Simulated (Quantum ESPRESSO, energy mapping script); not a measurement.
**NaNiO2: exchange couplings from total energies (strain in the xy plane -2 %)**

Aim: the exchange couplings of NaNiO2 from the energies of a few collinear orders, and the ordering temperature that they give.

Method: PBE with U = 6 eV on Ni d, ortho-atomic projectors; plane waves, U on orthogonalised atomic orbitals unless named otherwise, collinear spin, no spin–orbit coupling, in Quantum ESPRESSO 7.5.

Report form: the programs' logs are mostly left out.

## (1) The structure

Symmetry: C2/m, No. 12, monoclinic system. Conventional cell: a = 5.223 Å, b = 2.803 Å, c = 5.576 Å, α = 90.00°, β = 110.12°, γ = 90.00°. Nearest to Na lie 6 O at 2.27 to 2.32 Å. Nearest to Ni lie 6 O at 1.92 to 2.13 Å. Nearest to O lie 3 Ni at 1.92 to 2.13 Å and 3 Na at 2.27 to 2.32 Å. Farther neighbours and most contacts between anions are not listed.

This cell differs from the given one by: strain in the xy plane -2 %. Atoms follow the cell and are not relaxed.

A Hubbard U penalises fractional filling of the shell. It raises the cost of virtual hops to the neighbours, so couplings that rest on such hops usually weaken. These runs use Quantum ESPRESSO.

## (2) Parallel start in cell A (8 atoms)

Each cell gets its own parallel run on the same mesh, so that most of the mesh error cancels in the differences.

The potential files are GBRV's for PBE; pw.x takes the functional from them. The tables below number the atoms in the order of the source structure, while pw.in lists the atoms with a U first.

Input file pw.in:

```
&control
  calculation = 'scf'
  prefix = 'pw'
  outdir = './tmp/'
  pseudo_dir = './pseudo/'
  verbosity = 'low'
/
&system
  ibrav = 0
  nat = 8
  ntyp = 3
  ecutwfc = 45
  ecutrho = 360
  nbnd = 55
  occupations = 'smearing'
  smearing = 'fd'
  degauss = 0.00367493
  nspin = 2
  starting_magnetization(1) = 0.1111
/
&electrons
  conv_thr = 2.0e-08
  electron_maxstep = 120
  mixing_beta = 0.3
  mixing_mode = 'plain'
/
ATOMIC_SPECIES
  Ni 58.6934 Ni.upf
  Na 22.9898 Na.upf
  O 15.9990 O.upf
CELL_PARAMETERS angstrom
  2.61170000 -1.40140000 0.00000000
  -2.61170000 -4.20420000 0.00000000
  -0.69319392 1.40140000 -5.23599754
ATOMIC_POSITIONS crystal
  Ni 0.00000000 0.00000000 0.00000000
  Ni 0.50000000 0.50000000 0.00000000
  Na 0.25000000 0.75000000 0.50000000
  Na 0.75000000 0.25000000 0.50000000
  O 0.62200000 0.86100000 0.20500000
  O 0.12200000 0.36100000 0.20500000
  O 0.87800000 0.63900000 0.79500000
  O 0.37800000 0.13900000 0.79500000
K_POINTS automatic
  7 4 4 0 0 0
HUBBARD {ortho-atomic}
U Ni-3d 6
```

Run with:

```bash
OMP_NUM_THREADS=1 mpirun -n 8 pw.x -nk 8 -in pw.in > pw.out
```

Elapsed: 4.3 min, on 8 MPI ranks of Arm Neoverse N1, shared host; peak memory 1.2 GiB.

Spin moment in the sphere by atom:

```
atom  spin moment in the sphere (μB)
 Na1                            0.00
 Na2                            0.00
 Ni3                            1.07
 Ni4                            1.07
  O5                           -0.05
  O6                           -0.05
  O7                           -0.05
  O8                           -0.05
```

The run ends ferromagnetic.

## (3) Compensated +− start in cell A (8 atoms)

This order reverses 2 of the 2 neighbours at 2.80 Å, 2 of the 4 neighbours at 2.96 Å and 2 of the 4 neighbours at 5.46 Å, counted for an average magnetic atom.

Changes to pw.in since step 2:

```diff
@@ -10,6 +10,6 @@
   nat = 8
-  ntyp = 3
+  ntyp = 4
   ecutwfc = 45
   ecutrho = 360
-  nbnd = 55
+  nbnd = 52
   occupations = 'smearing'
@@ -19,2 +19,3 @@
   starting_magnetization(1) = 0.1111
+  starting_magnetization(2) = -0.1111
 /
@@ -27,3 +28,4 @@
 ATOMIC_SPECIES
-  Ni 58.6934 Ni.upf
+  Ni1 58.6934 Ni.upf
+  Ni2 58.6934 Ni.upf
   Na 22.9898 Na.upf
@@ -35,4 +37,4 @@
 ATOMIC_POSITIONS crystal
-  Ni 0.00000000 0.00000000 0.00000000
-  Ni 0.50000000 0.50000000 0.00000000
+  Ni1 0.00000000 0.00000000 0.00000000
+  Ni2 0.50000000 0.50000000 0.00000000
   Na 0.25000000 0.75000000 0.50000000
@@ -46,2 +48,3 @@
 HUBBARD {ortho-atomic}
-U Ni-3d 6
+U Ni1-3d 6
+U Ni2-3d 6
```

The job ended after 5.4 min (8 MPI ranks; peak memory 1.2 GiB).

Spin moment in the sphere by atom:

```
atom  spin moment in the sphere (μB)
 Na1                            0.00
 Na2                            0.00
 Ni3                            1.05
 Ni4                           -1.05
  O5                            0.07
  O6                           -0.07
  O7                           -0.07
  O8                            0.07
```

The run ends antiferromagnetic, 4.14 meV a magnetic atom above the parallel order of its cell, a difference that unlike orbital or electronic states can set, not exchange alone.

## (4) Run 3 (parallel; cell B, 8 atoms)

A new cell needs its own zero of energy.

This run holds the same structure in another cell (a 2.964 → 2.803 Å, b 4.949 → 5.223 Å, c 5.464 → 5.576 Å, α 98.7 → 110.1°, β 103.5 → 90.0°, γ 93.6 → 90.0°).

Input file pw.in:

```
&control
  calculation = 'scf'
  prefix = 'pw'
  outdir = './tmp/'
  pseudo_dir = './pseudo/'
  verbosity = 'low'
/
&system
  ibrav = 0
  nat = 8
  ntyp = 3
  ecutwfc = 45
  ecutrho = 360
  nbnd = 55
  occupations = 'smearing'
  smearing = 'fd'
  degauss = 0.00367493
  nspin = 2
  starting_magnetization(1) = 0.1111
/
&electrons
  conv_thr = 2.0e-08
  electron_maxstep = 120
  mixing_beta = 0.3
  mixing_mode = 'plain'
/
ATOMIC_SPECIES
  Ni 58.6934 Ni.upf
  Na 22.9898 Na.upf
  O 15.9990 O.upf
CELL_PARAMETERS angstrom
  0.00000000 -2.80280000 0.00000000
  5.22340000 0.00000000 0.00000000
  -1.91850608 0.00000000 5.23599754
ATOMIC_POSITIONS crystal
  Ni 0.00000000 0.00000000 0.00000000
  Ni 0.50000000 0.50000000 0.00000000
  Na 0.00000000 0.50000000 0.50000000
  Na 0.50000000 0.00000000 0.50000000
  O 0.00000000 0.27800000 0.79500000
  O 0.50000000 0.77800000 0.79500000
  O 0.00000000 0.72200000 0.20500000
  O 0.50000000 0.22200000 0.20500000
K_POINTS automatic
  7 4 4 0 0 0
HUBBARD {ortho-atomic}
U Ni-3d 6
```

Elapsed: 2.9 min, on 8 MPI ranks; peak memory 1.1 GiB.

The run ends ferromagnetic. For each magnetic atom its energy differs from the parallel run of the first cell by 0.32 meV, an error that one common reference would have brought in.

## (5) Order 4: compensated +−, cell B of 8 atoms

This order reverses 0 of the 2 neighbours at 2.80 Å, 4 of the 4 neighbours at 2.96 Å and 4 of the 4 neighbours at 5.46 Å, counted for an average magnetic atom.

Changes to pw.in since step 4:

```diff
@@ -10,6 +10,6 @@
   nat = 8
-  ntyp = 3
+  ntyp = 4
   ecutwfc = 45
   ecutrho = 360
-  nbnd = 55
+  nbnd = 52
   occupations = 'smearing'
@@ -19,2 +19,3 @@
   starting_magnetization(1) = 0.1111
+  starting_magnetization(2) = -0.1111
 /
@@ -27,3 +28,4 @@
 ATOMIC_SPECIES
-  Ni 58.6934 Ni.upf
+  Ni1 58.6934 Ni.upf
+  Ni2 58.6934 Ni.upf
   Na 22.9898 Na.upf
@@ -35,4 +37,4 @@
 ATOMIC_POSITIONS crystal
-  Ni 0.00000000 0.00000000 0.00000000
-  Ni 0.50000000 0.50000000 0.00000000
+  Ni1 0.00000000 0.00000000 0.00000000
+  Ni2 0.50000000 0.50000000 0.00000000
   Na 0.00000000 0.50000000 0.50000000
@@ -46,2 +48,3 @@
 HUBBARD {ortho-atomic}
-U Ni-3d 6
+U Ni1-3d 6
+U Ni2-3d 6
```

Elapsed: 2.2 min, on 8 MPI ranks; peak memory 1.1 GiB; 16 min of CPU time.

The run ends antiferromagnetic, 4.50 meV a magnetic atom below the parallel order of its cell, a difference that unlike orbital or electronic states can set, not exchange alone.

## (6) Run 5 (parallel; cell C, 8 atoms)

This run holds the same structure in another cell (b 5.223 → 2.964 Å, c 5.576 → 10.563 Å, α 110.1 → 96.6°, γ 90.0 → 118.2°).

Input file pw.in:

```
&control
  calculation = 'scf'
  prefix = 'pw'
  outdir = './tmp/'
  pseudo_dir = './pseudo/'
  verbosity = 'low'
/
&system
  ibrav = 0
  nat = 8
  ntyp = 3
  ecutwfc = 45
  ecutrho = 360
  nbnd = 55
  occupations = 'smearing'
  smearing = 'fd'
  degauss = 0.00367493
  nspin = 2
  starting_magnetization(1) = 0.1111
/
&electrons
  conv_thr = 2.0e-08
  electron_maxstep = 120
  mixing_beta = 0.3
  mixing_mode = 'plain'
/
ATOMIC_SPECIES
  Ni 58.6934 Ni.upf
  Na 22.9898 Na.upf
  O 15.9990 O.upf
CELL_PARAMETERS angstrom
  0.00000000 2.80280000 0.00000000
  2.61170000 -1.40140000 0.00000000
  -1.38638785 0.00000000 -10.47199508
ATOMIC_POSITIONS crystal
  Ni 0.50000000 0.00000000 0.50000000
  Ni 0.00000000 0.00000000 0.00000000
  Na 0.75000000 0.50000000 0.25000000
  Na 0.25000000 0.50000000 0.75000000
  O 0.38050000 0.76100000 0.10250000
  O 0.88050000 0.76100000 0.60250000
  O 0.11950000 0.23900000 0.39750000
  O 0.61950000 0.23900000 0.89750000
K_POINTS automatic
  8 8 2 0 0 0
HUBBARD {ortho-atomic}
U Ni-3d 6
```

The job ended after 3.3 min (8 MPI ranks; peak memory 1.1 GiB).

The run ends ferromagnetic. For each magnetic atom its energy differs from the parallel run of the first cell by 0.25 meV, an error that one common reference would have brought in.

## (7) Compensated +− start in cell C (8 atoms)

This order reverses 0 of the 2 neighbours at 2.80 Å, 0 of the 4 neighbours at 2.96 Å and 4 of the 4 neighbours at 5.46 Å, counted for an average magnetic atom.

Changes to pw.in since step 6:

```diff
@@ -10,6 +10,6 @@
   nat = 8
-  ntyp = 3
+  ntyp = 4
   ecutwfc = 45
   ecutrho = 360
-  nbnd = 55
+  nbnd = 52
   occupations = 'smearing'
@@ -19,2 +19,3 @@
   starting_magnetization(1) = 0.1111
+  starting_magnetization(2) = -0.1111
 /
@@ -27,3 +28,4 @@
 ATOMIC_SPECIES
-  Ni 58.6934 Ni.upf
+  Ni1 58.6934 Ni.upf
+  Ni2 58.6934 Ni.upf
   Na 22.9898 Na.upf
@@ -35,4 +37,4 @@
 ATOMIC_POSITIONS crystal
-  Ni 0.50000000 0.00000000 0.50000000
-  Ni 0.00000000 0.00000000 0.00000000
+  Ni1 0.50000000 0.00000000 0.50000000
+  Ni2 0.00000000 0.00000000 0.00000000
   Na 0.75000000 0.50000000 0.25000000
@@ -46,2 +48,3 @@
 HUBBARD {ortho-atomic}
-U Ni-3d 6
+U Ni1-3d 6
+U Ni2-3d 6
```

It took 3.7 min on 8 MPI ranks; peak memory 1.2 GiB.

The run ends antiferromagnetic, 1.09 meV a magnetic atom above the parallel order of its cell, a difference that unlike orbital or electronic states can set, not exchange alone.

## (8) Order 7: parallel, cell D of 8 atoms

The parallel order again, as the reference for this cell.

This run holds the same structure in another cell (a 2.803 → 2.964 Å, b 2.964 → 4.949 Å, c 10.563 → 5.464 Å, α 96.6 → 106.5°, β 90.0 → 90.5°, γ 118.2 → 93.6°).

Input file pw.in:

```
&control
  calculation = 'scf'
  prefix = 'pw'
  outdir = './tmp/'
  pseudo_dir = './pseudo/'
  verbosity = 'low'
/
&system
  ibrav = 0
  nat = 8
  ntyp = 3
  ecutwfc = 45
  ecutrho = 360
  nbnd = 55
  occupations = 'smearing'
  smearing = 'fd'
  degauss = 0.00367493
  nspin = 2
  starting_magnetization(1) = 0.1111
/
&electrons
  conv_thr = 2.0e-08
  electron_maxstep = 120
  mixing_beta = 0.3
  mixing_mode = 'plain'
/
ATOMIC_SPECIES
  Ni 58.6934 Ni.upf
  Na 22.9898 Na.upf
  O 15.9990 O.upf
CELL_PARAMETERS angstrom
  -2.61170000 1.40140000 0.00000000
  2.61170000 4.20420000 0.00000000
  -0.69319392 -1.40140000 -5.23599754
ATOMIC_POSITIONS crystal
  Ni 0.50000000 0.50000000 0.00000000
  Ni 0.00000000 0.00000000 0.00000000
  Na 0.00000000 0.50000000 0.50000000
  Na 0.50000000 0.00000000 0.50000000
  O 0.48050000 0.24150000 0.20500000
  O 0.98050000 0.74150000 0.20500000
  O 0.51950000 0.75850000 0.79500000
  O 0.01950000 0.25850000 0.79500000
K_POINTS automatic
  7 5 4 0 0 0
HUBBARD {ortho-atomic}
U Ni-3d 6
```

The job ended after 5.2 min (8 MPI ranks; peak memory 1.3 GiB; 32 min of CPU time).

The run ends ferromagnetic. For each magnetic atom its energy differs from the parallel run of the first cell by 0.19 meV, an error that one common reference would have brought in.

## (9) Compensated +− start in cell D (8 atoms)

Changes to pw.in since step 8:

```diff
@@ -10,6 +10,6 @@
   nat = 8
-  ntyp = 3
+  ntyp = 4
   ecutwfc = 45
   ecutrho = 360
-  nbnd = 55
+  nbnd = 52
   occupations = 'smearing'
@@ -19,2 +19,3 @@
   starting_magnetization(1) = 0.1111
+  starting_magnetization(2) = -0.1111
 /
@@ -27,3 +28,4 @@
 ATOMIC_SPECIES
-  Ni 58.6934 Ni.upf
+  Ni1 58.6934 Ni.upf
+  Ni2 58.6934 Ni.upf
   Na 22.9898 Na.upf
@@ -35,4 +37,4 @@
 ATOMIC_POSITIONS crystal
-  Ni 0.50000000 0.50000000 0.00000000
-  Ni 0.00000000 0.00000000 0.00000000
+  Ni1 0.50000000 0.50000000 0.00000000
+  Ni2 0.00000000 0.00000000 0.00000000
   Na 0.00000000 0.50000000 0.50000000
@@ -46,2 +48,3 @@
 HUBBARD {ortho-atomic}
-U Ni-3d 6
+U Ni1-3d 6
+U Ni2-3d 6
```

Wall time 6.3 min (8 MPI ranks); peak memory 1.3 GiB; 34 min of CPU time.

The run ends antiferromagnetic, 3.02 meV a magnetic atom above the parallel order of its cell, a difference that unlike orbital or electronic states can set, not exchange alone.

## (10) Mapping onto a Heisenberg model

Each energy difference is a sum of couplings weighted by the pairs that the order reverses. A few near shells are fitted to the differences by least squares. Energies are those extrapolated to zero occupation width, not the free energies F.

The orders side by side; each is measured from the parallel order in the same cell and on the same mesh:

```
                   order  atoms  energy (meV a magnetic atom)  moments (μB)  moments kept as typed  opposed neighbours at 2.80, 2.96, 5.46 Å
      parallel in cell A      8                          0.00          1.07                    yes                                   0, 0, 0
compensated +− in cell A      8                          4.14          1.05                    yes                                   2, 2, 2
      parallel in cell B      8                          0.00          1.07                    yes                                   0, 0, 0
compensated +− in cell B      8                         -4.50          1.08                    yes                                   0, 4, 4
      parallel in cell C      8                          0.00          1.07                    yes                                   0, 0, 0
compensated +− in cell C      8                          1.09          1.07                    yes                                   0, 0, 4
      parallel in cell D      8                          0.00          1.07                    yes                                   0, 0, 0
compensated +− in cell D      8                          3.02          1.05                    yes                                   2, 2, 2
```

Fitted to E = −Σ J e·e over ordered pairs of unit vectors (J > 0 favours parallel moments):

```
 pair  distance (Å)  neighbours  J (meV)
Ni–Ni          2.80           2     1.46
Ni–Ni          2.96           4   -0.699
Ni–Ni          5.46           4    0.137
```

## (11) Results

| Item | Value |
| --- | --- |
| couplings | not to be trusted |

The warning signs here (open shells started apart) can come from unlike orbital states, and these open shells were not started from one set of occupation matrices, so the fitted couplings are not taken as the crystal's.

[Logs and program files are shortened in this print: banners, set-up blocks, solver, clock and traceback lines can be left out without a mark of their own.]

[Logs are printed without paths, hosts, clocks, repeated set-up lines and the standing remarks that a program may print on its own settings, such as how far it seeks lower states.]

[Hosts, paths, dates, database ids (printed as entryN), source tags and the programs' standing remarks are cut or masked in the printed files.]

[Where a cell is said to come from a database of computed structures, the database is the Materials Project.]
